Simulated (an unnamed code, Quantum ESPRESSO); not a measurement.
**BaTiO3 (R3m): zone-centre phonons**

Which modes does BaTiO3 (R3m) have at the zone centre?

Method: DFT LDA, scalar-relativistic, plane waves, GBRV ultrasoft pseudopotentials, in Quantum ESPRESSO 7.5.

## 1. Starting point

Symmetry: R3m, No. 160, trigonal system. Conventional cell: a = 5.655 Å, b = 5.655 Å, c = 6.955 Å, α = 90.00°, β = 90.00°, γ = 120.00°. Nearest to Ba lie 12 O at 2.79 to 2.89 Å. Nearest to Ti lie 6 O at 1.87 to 2.14 Å. Nearest to O lie 2 Ti at 1.87 to 2.14 Å and 4 Ba at 2.79 to 2.89 Å. Farther neighbours and most contacts between anions are not listed.

## 2. A first look

Before anything dear is run, a loose run with smearing shows whether this is a metal and how far the cell is from rest.

The input, probe.in:

```
 &control
    calculation='scf',
    prefix='x',
    outdir='./tmp',
    pseudo_dir='./pseudo',
    tprnfor=.true.,
    tstress=.true.,
    verbosity='high',
 /
 &system
    ibrav=0,
    nat=5,
    ntyp=3,
    ecutwfc=45.0,
    ecutrho=270.0,
    occupations='smearing',
    smearing='gaussian',
    degauss=0.01,
 /
 &electrons
    conv_thr=1.0d-07,
    mixing_beta=0.7,
    electron_maxstep=100,
 /
ATOMIC_SPECIES
 Ba    137.3270  Ba.upf
 Ti     47.8670  Ti.upf
 O      15.9990  O.upf
CELL_PARAMETERS angstrom
     2.827366610    1.632380870    2.318393490
    -2.827366610    1.632380870    2.318393490
     0.000000000   -3.264761740    2.318393490
ATOMIC_POSITIONS crystal
 Ba     0.000000000   0.000000000   0.000000000
 Ti     0.484500000   0.484500000   0.484500000
 O      0.508600000   0.508600000   0.017500000
 O      0.017500000   0.508600000   0.508600000
 O      0.508600000   0.017500000   0.508600000
K_POINTS automatic
 6 6 6 0 0 0
```

Command:

```
> OMP_NUM_THREADS=1 mpirun -n 16 pw.x -nk 16 -in probe.in > probe.out
```

The runs that follow: relaxation; self-consistent run for the response; zone-centre response; modes with the sum rule; sum rules set otherwise: a sum rule for molecules or wires on a crystal; sum rules set otherwise (asr simple); modes along a direction of q (1 0 0); the LO-TO splitting (0 0 1); modes along a direction of q (1 1 1); A second program; the two compared: QE GBRV and the unnamed code, PseudoDojo; cross-check with the unnamed code; the two compared: QE GBRV and the unnamed code, PAW. Settings of the main run: cutoff 45 Ry, 9×9×9 k-mesh, fixed occupations, response threshold 1.00e-18, field response on, q point (0, 0, 0).

Q: Predict the lowest optical zone-centre mode.

At the LDA level the optical modes of BaTiO3 (R3m) at the zone centre (no LO-TO term) run from 163 to 510 cm⁻¹. Along the directions run, the highest mode that the macroscopic field moves lies at 698 cm⁻¹. Lattice motion raises the mean dielectric constant from 6.249 to 84.61.

```
volume per atom                                                        : 12.4 Å³
gap on the k-mesh                                                      : 2.16 eV
highest optical zone-centre mode (no LO-TO term)                       : 509.9 cm⁻¹
lowest optical zone-centre mode                                        : 163.3 cm⁻¹
highest mode moved by the LO-TO term                                   : 697.6 cm⁻¹
mean high-frequency dielectric constant                                : 6.25
largest Born charge in size (third of the trace)                       : 6.64 e
mean static dielectric constant                                        : 84.6
imaginary optical modes at the zone centre (no q mesh in this session) : none
largest difference from the unnamed code, PseudoDojo                             : 13.8 cm⁻¹
```

Of the 12 optical modes, 11 are both infrared and Raman active and 1 is silent. QE GBRV and the unnamed code, PseudoDojo differ by 7.8 cm⁻¹ in the root mean square and by 13.8 cm⁻¹ at most, 2.7 % of the highest mode compared (acoustic modes at Γ left out); the two use different potentials, and the cell was not relaxed for the second set. QE GBRV and the unnamed code, PAW differ by 10.4 cm⁻¹ in the root mean square and by 20.8 cm⁻¹ at most, 4.1 % of the highest mode compared (acoustic modes at Γ left out); the two use different potentials, and the cell was not relaxed for the second set. These are harmonic frequencies at zero temperature: anharmonic shifts and linewidths and thermal expansion are left out. Spin-orbit coupling is left out, which can matter for the heavy elements here. The LDA runs differ in the fit of the correlation energy, Perdew-Zunger in some and Perdew-Wang in others.

Measured cost of this study's runs, whether or not they are used above (LDA, BaTiO3, 5 atoms), on shared hosts:

| program | run | k-mesh | cutoff | hardware | runs | wall time |
| --- | --- | --- | --- | --- | --- | --- |
| unnamed code | DFPT phonons | 9×9×9 | 1142.9 eV | 16 threads of Arm Neoverse N1 | 1 | 5.5 min |
| unnamed code | DFPT phonons | 9×9×9 | 420 eV | 16 threads of Arm Neoverse N1 | 1 | 2.1 min |

Each time is that of one step. Some steps read the files of earlier runs, which need not all be listed here.

[Host names and launcher messages were left out of these logs when they were recorded.]

[Logs are printed without paths, hosts, clocks, repeated set-up lines and the standing remarks that a program may print on its own settings, such as how far it seeks lower states.]

[Hosts, paths, dates, database ids (printed as entryN), source tags and the programs' standing remarks are cut or masked in the printed files.]
